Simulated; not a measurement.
# Charge state +2 of Sb_Mg in MgO (Fm-3m)

One charge state (+2) of a substitutional impurity in MgO (Fm-3m), run in a cell of 54 host atoms with 1 Mg taken out and 1 Sb put in.

Method: plane-wave PAW DFT, r2SCAN; relaxation and single points of a defect supercell at fixed charge in a uniform background.

**1. Set-up**

The cell holds 54 atoms: 26 Mg, 27 O and 1 Sb. Its edges and angles: a = 8.925 Å, b = 8.925 Å, c = 8.925 Å, α = 60.0°, β = 60.0°, γ = 60.0°. It derives from MgO (space group Fm-3m). Nearest the centre at fractional (0.667, 0.667, 0.333): Sb51 at 0.00 Å, O28 at 2.10 Å, O44 at 2.10 Å, O32 at 2.10 Å, O34 at 2.10 Å, O46 at 2.10 Å, O50 at 2.10 Å, Mg9 at 2.98 Å. The cell carries charge +2.

Screening for the image-charge correction: ε∞ = 3.24, ε0 = 10.37, from a response run on this crystal (DFPT, PBEsol) at that run's own cell.

The cell's shortest repeat is 8.9 Å.

Spin is on, and the cell's moment is fixed at 1 μB.

**2. Relaxation, r2SCAN**

Random displacements of about 0.05 Å break the site symmetry at the start, so that the relaxation can reach a distorted minimum if there is one. Forces are taken at one point at (¼, ¼, ¼). The cell holds 2 electrons fewer than the neutral one, with a uniform background that keeps it neutral on the whole. The electron count is odd, so at least one spin is unpaired; this run locks the moment at 1 μB.

qp2_M1.relax/input.yaml reads:

```yaml
crystal:
  lattice:
    - [0.0, 6.31124291, 6.31124291]
    - [6.31124291, 0.0, 6.31124291]
    - [6.31124291, 6.31124291, 0.0]
  atoms:
    - { symbol: Mg, position: [0.0, 0.0, 0.0] }
    - { symbol: O, position: [0.16666667, 0.16666667, 0.16666667] }
    - { symbol: Mg, position: [0.0, 0.0, 0.33333333] }
    - { symbol: O, position: [0.16666667, 0.16666667, 0.5] }
    - { symbol: Mg, position: [0.0, 0.0, 0.66666667] }
    - { symbol: O, position: [0.16666667, 0.16666667, 0.83333333] }
    - { symbol: Mg, position: [0.0, 0.33333333, 0.0] }
    - { symbol: O, position: [0.16666667, 0.5, 0.16666667] }
    - { symbol: Mg, position: [0.0, 0.33333333, 0.33333333] }
    - { symbol: O, position: [0.16666667, 0.5, 0.5] }
    - { symbol: Mg, position: [0.0, 0.33333333, 0.66666667] }
    - { symbol: O, position: [0.16666667, 0.5, 0.83333333] }
    - { symbol: Mg, position: [0.0, 0.66666667, 0.0] }
    - { symbol: O, position: [0.16666667, 0.83333333, 0.16666667] }
    - { symbol: Mg, position: [0.0, 0.66666667, 0.33333333] }
    - { symbol: O, position: [0.16666667, 0.83333333, 0.5] }
    - { symbol: Mg, position: [0.0, 0.66666667, 0.66666667] }
    - { symbol: O, position: [0.16666667, 0.83333333, 0.83333333] }
    - { symbol: Mg, position: [0.33333333, 0.0, 0.0] }
    - { symbol: O, position: [0.5, 0.16666667, 0.16666667] }
    - { symbol: Mg, position: [0.33333333, 0.0, 0.33333333] }
    - { symbol: O, position: [0.5, 0.16666667, 0.5] }
    - { symbol: Mg, position: [0.33333333, 0.0, 0.66666667] }
    - { symbol: O, position: [0.5, 0.16666667, 0.83333333] }
    - { symbol: Mg, position: [0.33333333, 0.33333333, 0.0] }
    - { symbol: O, position: [0.5, 0.5, 0.16666667] }
    - { symbol: Mg, position: [0.33333333, 0.33333333, 0.33333333] }
    - { symbol: O, position: [0.5, 0.5, 0.5] }
    - { symbol: Mg, position: [0.33333333, 0.33333333, 0.66666667] }
    - { symbol: O, position: [0.5, 0.5, 0.83333333] }
    - { symbol: Mg, position: [0.33333333, 0.66666667, 0.0] }
    - { symbol: O, position: [0.5, 0.83333333, 0.16666667] }
    - { symbol: Mg, position: [0.33333333, 0.66666667, 0.33333333] }
    - { symbol: O, position: [0.5, 0.83333333, 0.5] }
    - { symbol: Mg, position: [0.33333333, 0.66666667, 0.66666667] }
    - { symbol: O, position: [0.5, 0.83333333, 0.83333333] }
    - { symbol: Mg, position: [0.66666667, 0.0, 0.0] }
    - { symbol: O, position: [0.83333333, 0.16666667, 0.16666667] }
    - { symbol: Mg, position: [0.66666667, 0.0, 0.33333333] }
    - { symbol: O, position: [0.83333333, 0.16666667, 0.5] }
    - { symbol: Mg, position: [0.66666667, 0.0, 0.66666667] }
    - { symbol: O, position: [0.83333333, 0.16666667, 0.83333333] }
    - { symbol: Mg, position: [0.66666667, 0.33333333, 0.0] }
    - { symbol: O, position: [0.83333333, 0.5, 0.16666667] }
    - { symbol: Mg, position: [0.66666667, 0.33333333, 0.33333333] }
    - { symbol: O, position: [0.83333333, 0.5, 0.5] }
    - { symbol: Mg, position: [0.66666667, 0.33333333, 0.66666667] }
    - { symbol: O, position: [0.83333333, 0.5, 0.83333333] }
    - { symbol: Mg, position: [0.66666667, 0.66666667, 0.0] }
    - { symbol: O, position: [0.83333333, 0.83333333, 0.16666667] }
    - { symbol: Sb, position: [0.66666667, 0.66666667, 0.33333333] }
    - { symbol: O, position: [0.83333333, 0.83333333, 0.5] }
    - { symbol: Mg, position: [0.66666667, 0.66666667, 0.66666667] }
    - { symbol: O, position: [0.83333333, 0.83333333, 0.83333333] }
  host:
    repeats: [3, 3, 3]
    atoms:
      - { symbol: Mg, position: [0.0, 0.0, 0.0] }
      - { symbol: O, position: [0.5, 0.5, 0.5] }
total_charge: 2
basis:
  ecutwfc: 500
  xc_grid: 2
hamiltonian:
  xc: r2scan
  pseudopotentials: { kind: paw, paw: { folder: soft_1 } }
kpoints:
  mp_grid: { grid: [1, 1, 1], shift: [0.25, 0.25, 0.25] }
magnetization:
  spin_polarized: true
  initial_magnetization: 1
  spin_locking: { lock_magnetization: hard }
scf:
  occupations: { method: fixed }
  max_iter: 80
output:
  forces: true
  charged_corrections:
    epsilon: 3.24
    static_epsilon: 10.37
    defect_position: [0.666667, 0.666667, 0.333333]
relax:
  f_tol: 0.02
  max_steps: 80
  random_displacement: { amplitude: 0.05, seed: 2802 }
checkpoint:
  write: "../qp2_M1.relax.run"
  compress: false
  write_wavefunctions: true
  write_every: 100000
```

Started as:

```console
$ dft run input.yaml --threads 4 --pin off --max-ram 7536MiB --backend cpu --events-out ev --progress --plain --runs-dir out
```

Numbers of over 12 decimals in the logs are rounded to 6 here.

What it wrote:

```text
[... repeated set-up lines and file paths are left out, and long positions are rounded to six places ...]
Warning: This run holds its total moment fixed (magnetization.spin_locking.lock_magnetization: hard) and mixes its density by anderson or broyden (scf.mixing.algorithm, typed or taken by auto). [...]
Engine: dft, aarch64-unknown-linux-gnu
Pseudopotentials: kind: paw
Pseudopotential: Mg, paw, valence charge 10, recommended cutoff 500 eV (meta_gga), soft_1/Mg.paw
Pseudopotential: O, paw, valence charge 6, recommended cutoff 500 eV (meta_gga), soft_1/O.paw
Pseudopotential: Sb, paw, valence charge 15, recommended cutoff 500 eV (meta_gga), soft_1/Sb.paw
Functional definition: r2SCAN
  parameter k0 = 0.174
  parameter k1 = 0.065
  parameter a1 = 4.9479
  exchange = r2scan_x(k0 = k0, k1 = k1, a1 = a1)
  correlation = r2scan_c
Crystal: 54 atoms, lattice volume = 502.776 Å³
Basis set: ecut = 500 eV, 12675 PW (Γ), exchange–correlation on 144×144×144 points (8 copies of the dense FFT grid, shifted against one another)
Bands: 272, of which v1, the nominal top of the filled ones, is band 218 counted from 1 (217 counted from 0)
Symmetry: 1 space group operations
k-points: 1
Non-local potential: Mg, projectors of the file, l = 0: 3, l = 1: 2, l = 2: 1
Non-local potential: O, projectors of the file, l = 0: 2, l = 1: 2, l = 2: 1
Non-local potential: Sb, projectors of the file, l = 0: 2, l = 1: 2, l = 2: 2, l = 3: 1
PAW form: soft (Blöchl's): semilocal exchange-correlation on the pseudo side does not see the compensation charge
PAW frozen core: Mg, regenerated for the run's functional (the file was generated under x = pbe(κ = 0.804, μ = 0.219515), c = pbe(β = 0.066725))
PAW frozen core: O, regenerated for the run's functional (the file was generated under x = pbe(κ = 0.804, μ = 0.219515), c = pbe(β = 0.066725))
PAW frozen core: Sb, regenerated for the run's functional (the file was generated under x = pbe(κ = 0.804, μ = 0.219515), c = pbe(β = 0.066725))
PAW one-centre angular grid: Mg, 302 points (default); XC on 224 Gauss nodes
PAW one-centre angular grid: O, 302 points (default); XC on 160 Gauss nodes
PAW one-centre angular grid: Sb, 590 points (default); XC on 160 Gauss nodes
Initial density: superposition of atomic densities (chi_scale 0.1, normalization cell, long waves kept (reshape's long-wave potential 0.25 eV rms))
Starting moments: Σ|m| = 1 μB on 54 of 54 sites
Initial wavefunctions: pseudopotential atomic-orbital guess
Functional: x = r2scan, c = r2scan; τ floored in thin density (d = 2e-4 eV/Å³)
SCF iter   1: F=—  HF=-72035.210470 eV  |F-HF|=—  |Δ(HF+E_count)|=         —  Δρ=4.94e-2 (↑4.46e-2 ↓4.94e-2)  dr2=4.02e1  dr2_τ=5.33e-1  dr2_m=5.30e-2  M=1.000 μB ∫|m|=1.022 μB  β_m=1.20  ethr=3.10e-3  ⟨swp⟩=4.0  Hψ=1576  notcnv=0  defer=104
preconditioner: auto → Resta (q_TF=auto, 2.663 Å⁻¹)  ε∞=3.0  [insulator: Δε(μ)=1.607 eV  Ē_g=17.109 eV  n_scr=168 (ndim 8)  ℏωp=24.4 eV  f_vac=0.000  ε∞_Penn≈3.0]
spin=Collinear: Resta preconditioning applied to the charge; magnetization (m = ρ↑ − ρ↓) channel mixes plain (no charge-response kernel on spin).
SCF iter   2: F=—  HF=-72036.123905 eV  |F-HF|=—  |Δ(HF+E_count)|=   9.13e-1  Δρ=3.23e-2 (↑3.23e-2 ↓3.20e-2)  dr2=1.75e1  dr2_τ=9.40e-2  dr2_m=1.96e-2  M=1.000 μB ∫|m|=1.126 μB  β_m=1.20  ethr=3.10e-3  ⟨swp⟩=3.5  Hψ=1025  notcnv=0  defer=102  κ⁻¹=1.0e0(r=1)
SCF iter   3: F=—  HF=-72037.881158 eV  |F-HF|=—  |Δ(HF+E_count)|=    1.76e0  Δρ=1.20e-2 (↑1.12e-2 ↓1.20e-2)  dr2=1.93e0  dr2_τ=3.02e-2  dr2_m=2.42e-2  M=1.000 μB ∫|m|=1.282 μB  β_m=1.20  ethr=3.10e-3  ⟨swp⟩=2.5  Hψ=978  notcnv=0  defer=103  κ⁻¹=6.1e-2(r=2)
SCF iter   4: F=—  HF=-72039.039930 eV  |F-HF|=—  |Δ(HF+E_count)|=    1.16e0  Δρ=5.52e-3 (↑5.52e-3 ↓5.45e-3)  dr2=3.42e-1  dr2_τ=6.35e-3  dr2_m=2.33e-3  M=1.000 μB ∫|m|=1.196 μB  β_m=1.20  ethr=4.44e-4  ⟨swp⟩=3.5  Hψ=893  notcnv=0  defer=105  κ⁻¹=1.1e-2(r=3)
SCF iter   5: F=—  HF=-72039.200633 eV  |F-HF|=—  |Δ(HF+E_count)|=   1.61e-1  Δρ=2.73e-3 (↑2.73e-3 ↓2.47e-3)  dr2=8.61e-2  dr2_τ=1.21e-3  dr2_m=1.27e-3  M=1.000 μB ∫|m|=1.181 μB  β_m=1.20  ethr=7.86e-5  ⟨swp⟩=2.0  Hψ=675  notcnv=0  defer=105  κ⁻¹=3.3e-3(r=4)
SCF iter   6: F=—  HF=-72039.233277 eV  |F-HF|=—  |Δ(HF+E_count)|=   3.26e-2  Δρ=1.01e-3 (↑8.03e-4 ↓1.01e-3)  dr2=1.03e-2  dr2_τ=1.48e-4  dr2_m=2.87e-4  M=1.000 μB ∫|m|=1.186 μB  β_m=1.20  ethr=1.98e-5  ⟨swp⟩=2.5  Hψ=884  notcnv=0  defer=105  κ⁻¹=6.4e-4(r=5)
SCF iter   7: F=—  HF=-72039.238486 eV  |F-HF|=—  |Δ(HF+E_count)|=   5.21e-3  Δρ=4.79e-4 (↑4.79e-4 ↓4.51e-4)  dr2=1.89e-3  dr2_τ=5.07e-5  dr2_m=1.79e-5  M=1.000 μB ∫|m|=1.190 μB  β_m=1.20  ethr=2.37e-6  ⟨swp⟩=2.0  Hψ=668  notcnv=0  defer=105  κ⁻¹=1.4e-4(r=6)
SCF iter   8: F=—  HF=-72039.241557 eV  |F-HF|=—  |Δ(HF+E_count)|=   3.07e-3  Δρ=2.12e-4 (↑2.12e-4 ↓2.08e-4)  dr2=3.42e-4  dr2_τ=1.24e-5  dr2_m=2.76e-6  M=1.000 μB ∫|m|=1.190 μB  β_m=1.20  ethr=4.35e-7  ⟨swp⟩=2.0  Hψ=775  notcnv=0  defer=105  κ⁻¹=7.9e-6(r=7)
SCF iter   9: F=—  HF=-72039.242130 eV  |F-HF|=—  |Δ(HF+E_count)|=   5.74e-4  Δρ=7.83e-5 (↑7.83e-5 ↓7.52e-5)  dr2=5.64e-5  dr2_τ=1.80e-6  dr2_m=1.65e-6  M=1.000 μB ∫|m|=1.189 μB  β_m=1.20  ethr=7.86e-8  ⟨swp⟩=2.0  Hψ=852  notcnv=0  defer=105  κ⁻¹=2.5e-6(r=8)
SCF iter  10: F=—  HF=-72039.242218 eV  |F-HF|=—  |Δ(HF+E_count)|=   8.80e-5  Δρ=3.38e-5 (↑3.22e-5 ↓3.38e-5)  dr2=1.13e-5  dr2_τ=2.58e-7  dr2_m=1.20e-7  M=1.000 μB ∫|m|=1.189 μB  β_m=1.20  ethr=1.30e-8  ⟨swp⟩=2.0  Hψ=850  notcnv=0  defer=105  κ⁻¹=8.0e-7(r=8)
SCF iter  11: F=-72039.242223 eV  HF=-72039.242224 eV  |F-HF|=9.73e-7  |Δ(HF+E_count)|=   5.42e-6  Δρ=1.68e-5 (↑1.68e-5 ↓1.68e-5)  dr2=2.20e-6  dr2_τ=5.98e-8  dr2_m=4.99e-8  M=1.000 μB ∫|m|=1.189 μB  ethr=2.30e-9  ⟨swp⟩=4.0  Hψ=1286  notcnv=0
SCF 1 converged in 11 iterations: F = -72039.242223 eV  dr2 = 2.20e-6
  greatest PAW one-centre occupation: 1.000 electrons in one spin orbital (limit 2), on the Mg atom at site 4 (counted from 0), in its partial waves of l = 0
relax step   1: F+E_penalty+E_count = -72039.24222268 eV  Δ(F+E_penalty+E_count) = +0.000e0 eV  max|allowed force component| = 2.007e0 eV/Å  Δτ_max = 0.0000 Å  (11 SCF iters, dr2 threshold 1.00e-5 eV, accepted)
[... the SCF cycles and remarks between the steps are left out from here to the last step ...]
relax step   2: F+E_penalty+E_count = -72040.80032453 eV  Δ(F+E_penalty+E_count) = -1.558e0 eV  max|allowed force component| = 7.740e-1 eV/Å  Δτ_max = 0.0961 Å  (8 SCF iters, dr2 threshold 1.00e-4 eV, accepted)
relax step   3: F+E_penalty+E_count = -72041.15106967 eV  Δ(F+E_penalty+E_count) = -3.507e-1 eV  max|allowed force component| = 5.206e-2 eV/Å  Δτ_max = 0.0588 Å  (8 SCF iters, dr2 threshold 3.74e-5 eV, accepted)
relax step   4: F+E_penalty+E_count = -72041.15120306 eV  Δ(F+E_penalty+E_count) = -1.334e-4 eV  max|allowed force component| = 3.833e-2 eV/Å  Δτ_max = 0.0039 Å  (6 SCF iters, accepted)
SCF iter   1: F=—  HF=-72041.151109 eV  |F-HF|=—  |Δ(HF+E_count)|=         —  Δρ=1.20e-4 (↑9.71e-5 ↓1.20e-4)  dr2=1.67e-4  dr2_τ=4.52e-4  dr2_m=6.58e-6  M=1.000 μB ∫|m|=1.186 μB  β_m=1.20  ethr=2.13e-7  ⟨swp⟩=4.0  Hψ=968  notcnv=0  defer=104
SCF iter   2: F=—  HF=-72041.151114 eV  |F-HF|=—  |Δ(HF+E_count)|=   5.14e-6  Δρ=7.51e-5 (↑7.51e-5 ↓7.41e-5)  dr2=8.84e-5  dr2_τ=1.18e-6  dr2_m=5.90e-8  M=1.000 μB ∫|m|=1.186 μB  β_m=1.20  ethr=3.83e-8  ⟨swp⟩=2.0  Hψ=795  notcnv=0  defer=103  κ⁻¹=1.0e0(r=1)
SCF iter   3: F=—  HF=-72041.151684 eV  |F-HF|=—  |Δ(HF+E_count)|=   5.70e-4  Δρ=4.08e-5 (↑3.95e-5 ↓4.08e-5)  dr2=2.51e-5  dr2_τ=3.86e-7  dr2_m=3.24e-8  M=1.000 μB ∫|m|=1.186 μB  β_m=1.20  ethr=2.03e-8  ⟨swp⟩=2.0  Hψ=571  notcnv=0  defer=100  κ⁻¹=4.3e-2(r=2)
SCF iter   4: F=—  HF=-72041.151688 eV  |F-HF|=—  |Δ(HF+E_count)|=   3.76e-6  Δρ=1.10e-5 (↑1.08e-5 ↓1.10e-5)  dr2=1.53e-6  dr2_τ=2.28e-8  dr2_m=8.96e-9  M=1.000 μB ∫|m|=1.186 μB  β_m=1.20  ethr=5.76e-9  ⟨swp⟩=2.0  Hψ=854  notcnv=0  defer=100  κ⁻¹=1.2e-3(r=3)
SCF iter   5: F=—  HF=-72041.151688 eV  |F-HF|=—  |Δ(HF+E_count)|=   4.78e-7  Δρ=5.81e-6 (↑5.81e-6 ↓5.39e-6)  dr2=3.81e-7  dr2_τ=5.89e-9  dr2_m=5.26e-9  M=1.000 μB ∫|m|=1.186 μB  β_m=1.20  ethr=3.53e-10  ⟨swp⟩=2.0  Hψ=657  notcnv=0  defer=100  κ⁻¹=4.9e-4(r=4)
SCF iter   6: F=—  HF=-72041.151688 eV  |F-HF|=—  |Δ(HF+E_count)|=   1.27e-7  Δρ=3.10e-6 (↑2.82e-6 ↓3.10e-6)  dr2=1.02e-7  dr2_τ=1.63e-9  dr2_m=5.88e-10  M=1.000 μB ∫|m|=1.186 μB  β_m=1.20  ethr=2.30e-11  ⟨swp⟩=4.0  Hψ=1504  notcnv=0  κ⁻¹=8.7e-5(r=5)
SCF iter   7: F=-72041.151688 eV  HF=-72041.151688 eV  |F-HF|=6.72e-9  |Δ(HF+E_count)|=   3.40e-8  Δρ=9.85e-7 (↑9.85e-7 ↓8.28e-7)  dr2=8.61e-9  dr2_τ=2.68e-10  dr2_m=3.05e-10  M=1.000 μB ∫|m|=1.186 μB  ethr=2.30e-11  ⟨swp⟩=3.5  Hψ=1214  notcnv=0
SCF 5 converged in 7 iterations: F = -72041.151688 eV  dr2 = 8.61e-9
relax step   5: F+E_penalty+E_count = -72041.15168826 eV  Δ(F+E_penalty+E_count) = -4.852e-4 eV  max|allowed force component| = 1.019e-2 eV/Å  Δτ_max = 0.0031 Å  (7 SCF iters, accepted)
NSCF: frozen V_eff on 1 k-points
the band table was solved once a step of the walk had ended and its energy, with any forces and stress, was formed, with the checks that follow a solve (2271 applications of the Hamiltonian). They found nothing against the state; [...]
iter 1 solved again at ethr=1.97e-12 eV; its pass at ethr=3.10e-3 eV (dr2=8.59e-9 eV) is discarded
SCF iter   1: F=—  HF=-72041.151688 eV  |F-HF|=—  |Δ(HF+E_count)|=         —  Δρ=9.83e-7 (↑9.83e-7 ↓8.28e-7)  dr2=8.59e-9  dr2_τ=2.67e-10  dr2_m=3.02e-10  M=1.000 μB ∫|m|=1.186 μB  β_m=1.20  ethr=1.97e-12  ⟨swp⟩=2.0  Hψ=1607  notcnv=0
SCF iter   2: F=-72041.151688 eV  HF=-72041.151688 eV  |F-HF|=3.61e-9  |Δ(HF+E_count)|=   4.06e-9  Δρ=6.74e-7 (↑6.40e-7 ↓6.74e-7)  dr2=5.04e-9  dr2_τ=1.17e-10  dr2_m=1.55e-11  M=1.000 μB ∫|m|=1.186 μB  ethr=1.97e-12  ⟨swp⟩=3.0  Hψ=1044  notcnv=0
SCF 6 converged in 2 iterations: F = -72041.151688 eV  dr2 = 5.04e-9
NSCF: frozen V_eff on 1 k-points
the band table was solved once a step of the walk had ended and its energy, with any forces and stress, was formed, with the checks that follow a solve (1582 applications of the Hamiltonian). They found nothing against the state; [...]
SCF converged after 2 iterations
Stability not checked: this state was not tested for a lower state beside it, because the mixer in use, unlike msr1, does not test its closes by its own steps (another_mixer; see scf.mixing.algorithm and scf.lower_state_search)
Magnetization: 1.0000 μB (218.0000 up, 217.0000 down)
Absolute magnetization: 1.1371 μB (∫|ρ↑−ρ↓|, with the PAW one-centre terms)
Spin contamination: 0.0020 ħ² per cell (⟨S²⟩ above its minimum at these occupations)
Per-site moments (μB) at R_I (Å): [(0.00307165, 0.852411), (0.0004061, 0.848577), (2.1849122043163265e-5, 0.868059), [... 51 left out ...]
Free energy (F): -72041.151688 eV
Harris-Foulkes:  -72041.151688 eV  (|F-HF|=3.61e-9)
Internal energy: -72041.151688 eV  (E = F + TS)
E sigma→0 (E₀):  -72041.151688 eV
Fermi energy:    10.846739 (↑ 10.846739, ↓ 8.105275) eV
--- Per-component energies (eV) ---
  E_band       = -8123.910138
  E_kinetic    = 6678.744726
  E_local      = -45247.876556  (includes V_loc(G=0)·N_el)
  E_nonlocal   = 6853.443573
  E_hartree    = 15157.257506
  E_xc         = -2714.837585
  E_vxc        = -3875.393963  (∫ρ·V_xc dr)
  E_paw        = -16930.508188  (= ΣΔE_a)
  E_vpaw       = -3094.284948  (= ΣTr[D̂ρ^β])
  E_aug_tail   = 0.007669  (compensation charges beyond the density's cutoff)
  E_vtau       = 246.934631  (kinetic-family band-sum trace: ∫τ·v_τ [+ j·A + Jᵃ·Aᵃ] dr)
  E_ewald      = -35836.345070
  E_core_change = -1.037763  (= ΣΔE_core)
  E_smearing   = -0.000000  (= −TS)
  E_closure    = -0.000000  (closes the sum)
  E_deformation_potential = 37.514191  (in the stress; not in F)
  Σ components = -72041.151688   (vs F -72041.151688, Δ=0.00e0)
--- Forces (eV/Å), atoms counted from 1 ---
  atom   1  Mg    -0.00194975    -0.00344904     0.00141734
  atom   2  O      0.00026155     0.00007515    -0.00065453
  [... 25 atoms left out ...]
  atom  28  O      0.00090529     0.00358703     0.01010088
  [... 3 atoms left out ...]
  atom  32  O      0.00266599    -0.00139795    -0.00192987
  [... 1 atom left out ...]
  atom  34  O     -0.00455945     0.00270349    -0.00326819
  atom  35  Mg    -0.00379971    -0.00383108     0.00397162
  [... 8 atoms left out ...]
  atom  44  O      0.00199064     0.00316559    -0.00129337
  [... 1 atom left out ...]
  atom  46  O     -0.00185313    -0.00678837    -0.00319678
  atom  47  Mg    -0.00054808    -0.00463027     0.00476752
  [... 2 atoms left out ...]
  atom  50  O      0.00170607     0.00146898     0.00329326
  atom  51  Sb     0.00124074     0.00519669    -0.00909191
  [... 1 atom left out ...]
  atom  53  Mg     0.00025627    -0.00517385     0.00281929
  [... 1 atom left out ...]
  max |Σ_I F_I| component: 1.03e-2 eV/Å
--- Charged-cell corrections in eV (Makov–Payne, q = +2.000 e, ε = 10.370) ---
  F (periodic)     = -72041.151688  (uncorrected; the corrections below are reported, never added to it)
  E_corr1          = +1.008752  (monopole, q²α_M/2εL)
  F Makov-Payne    = -72040.142936  (F + E_corr1; no measured alignment; for a localised charge, not one spread in a band: unchecked)
  no potential alignment in this run, which stands beside a crystal: run the host's input off dft write-host-input, and read the two finished runs by dft place-levels (neither reads a slab, a wire or a sheet, whose cell leaves a vacuum)
--- Band table (eV) ---
  k-point 0 ↑: bands = ["-66.7281", "-66.7263", "-66.7262", "-66.7262", [... 264 left out ...] "21.5973", "21.7015", "21.7446", "21.7448"]
  k-point 0 ↓: bands = ["-66.7282", "-66.7265", "-66.7264", "-66.7263", [... 264 left out ...] "21.6134", "21.7338", "21.7681", "21.7872"]
--- Relaxed structure (5 steps of the walk, 5 accepted, 0 SCFs on fresh bases) ---
  F+E_penalty+E_count = -72041.15168826 eV   max|allowed force component| = 1.019e-2 eV/Å
  atoms:
    - { symbol: Mg, position: [0.002986, 0.002726, -0.003212] }
    - { symbol: O, position: [0.166683, 0.166433, 0.165492] }
    [... 25 atoms left out ...]
    - { symbol: O, position: [0.499263, 0.499099, 0.500174] }
    [... 3 atoms left out ...]
    - { symbol: O, position: [0.499517, 0.833504, 0.165736] }
    [... 1 atom left out ...]
    - { symbol: O, position: [0.499608, 0.833882, 0.500303] }
    - { symbol: Mg, position: [0.324930, 0.666423, 0.674873] }
    [... 8 atoms left out ...]
    - { symbol: O, position: [0.833750, 0.499248, 0.165691] }
    [... 1 atom left out ...]
    - { symbol: O, position: [0.834083, 0.499392, 0.500398] }
    - { symbol: Mg, position: [0.666682, 0.324675, 0.674831] }
    [... 2 atoms left out ...]
    - { symbol: O, position: [0.833913, 0.833700, 0.166007] }
    - { symbol: Sb, position: [0.666712, 0.666509, 0.333015] }
    [... 1 atom left out ...]
    - { symbol: Mg, position: [0.666795, 0.666450, 0.674819] }
    [... 1 atom left out ...]
```

Run time: 2 min. Hardware: 4 threads of Arm Neoverse V2, shared host; peak memory 2.5 GiB; 7.6 min of CPU time.

Relaxation path:

| step | energy less that of the first step (eV) | largest force component (eV/Å) |
| --- | --- | --- |
| 1 | 0.0000 | 2.0067 |
| 2 | -1.5581 | 0.7740 |
| 3 | -1.9088 | 0.0521 |
| 4 | -1.9090 | 0.0383 |
| 5 | -1.9095 | 0.0102 |

The atoms that moved most (Å, from the sites as typed, ahead of the random displacement, the mean shift of all atoms taken out):

| atom | dx | dy | dz | length |
| --- | --- | --- | --- | --- |
| Mg37 | 0.000 | -0.054 | 0.054 | 0.076 |
| Mg39 | 0.054 | 0.001 | 0.053 | 0.076 |
| Mg53 | 0.053 | 0.054 | 0.001 | 0.076 |
| Mg13 | -0.053 | 0.000 | 0.053 | 0.076 |
| Mg15 | 0.001 | 0.054 | 0.053 | 0.076 |
| Mg49 | -0.053 | -0.053 | -0.001 | 0.076 |
| Mg9 | -0.053 | 0.053 | 0.000 | 0.075 |
| Mg35 | 0.053 | 0.000 | -0.053 | 0.075 |

The largest force component ends at 0.0102 eV/Å, within the tolerance of 0.02 eV/Å. The energy fell by 1.91 eV, counted from the randomly displaced start.

Neighbours of Sb51 at the end:

| atom | distance (Å) |
| --- | --- |
| O50 | 2.110 |
| O32 | 2.111 |
| O44 | 2.112 |
| O34 | 2.112 |
| O46 | 2.113 |
| O28 | 2.113 |
| Mg21 | 3.050 |
| Mg13 | 3.050 |
| Mg39 | 3.050 |
| Mg15 | 3.051 |
| Mg37 | 3.051 |
| Mg49 | 3.051 |
| Mg33 | 3.051 |
| Mg9 | 3.051 |
| Mg53 | 3.051 |
| Mg45 | 3.051 |

[end of part 1 of 2]

[Logs are printed without paths, hosts, clocks, repeated set-up lines and the standing remarks that a program may print on its own settings, such as how far it seeks lower states.]

[Hosts, paths, dates, database ids (printed as entryN), source tags and the programs' standing remarks are cut or masked in the printed files.]

[A defect's name tells the site on which it was built; relaxed atoms can leave that site.]

[For some hosts the program warned that the k-mesh of the response run may be too coarse for force constants and the static dielectric constant; such warnings are not shown here.]
